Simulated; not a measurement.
# Calculated records

LiAl3 (Pm-3m): relaxing the cell for a phonon run. The structure is cubic, space group Pm-3m (No. 221). Conventional cell: a = 4.000 Å, b = 4.000 Å, c = 4.000 Å, α = 90.00°, β = 90.00°, γ = 90.00°. Li has 12 Al at 2.83 Å nearest. Nearest to Al lie 8 Al at 2.83 Å and 4 Li at 2.83 Å. Farther neighbours are not listed. The calculation used DFT PBEsol, scalar-relativistic, plane waves, PAW; PAW set soft_1, with cutoff 420 eV, 12×12×12 k-mesh, Methfessel-Paxton occupations, smearing width 0.2 eV, PAW set soft 1 in one of its runs. The space group after relaxation (within 0.01 Å) is Pm-3m. The lattice constant a is 4.000 Å. The lattice constant b is 4.000 Å, the lattice constant c is 4.000 Å and the volume per atom is 16.0 Å³. It took 3 runs, 6.3 s in all on 4 threads of Arm Neoverse V1, shared host (the runs of this entry). The forces vanish by symmetry and the pressure is 0.009 GPa, within the tolerances set. The cell now holds 16.00 Å³/atom. The relaxation keeps the symmetry of its start, so it says nothing on stability against lower symmetry. The PAW files were made for PBE and serve the other functionals too.

```xyz
4
Lattice="4.0002 0.0000 0.0000 0.0000 4.0002 0.0000 0.0000 0.0000 4.0002" Properties=species:S:1:pos:R:3 pbc="T T T"
Li    0.0000    0.0000    0.0000
Al    2.0001    2.0001    0.0000
Al    2.0001    0.0000    2.0001
Al    0.0000    2.0001    2.0001
```

[Logs are printed without paths, hosts, clocks, repeated set-up lines and the standing remarks that a program may print on its own settings, such as how far it seeks lower states.]

[Hosts, paths, dates, database ids (printed as entryN), source tags and the programs' standing remarks are cut or masked in the printed files.]
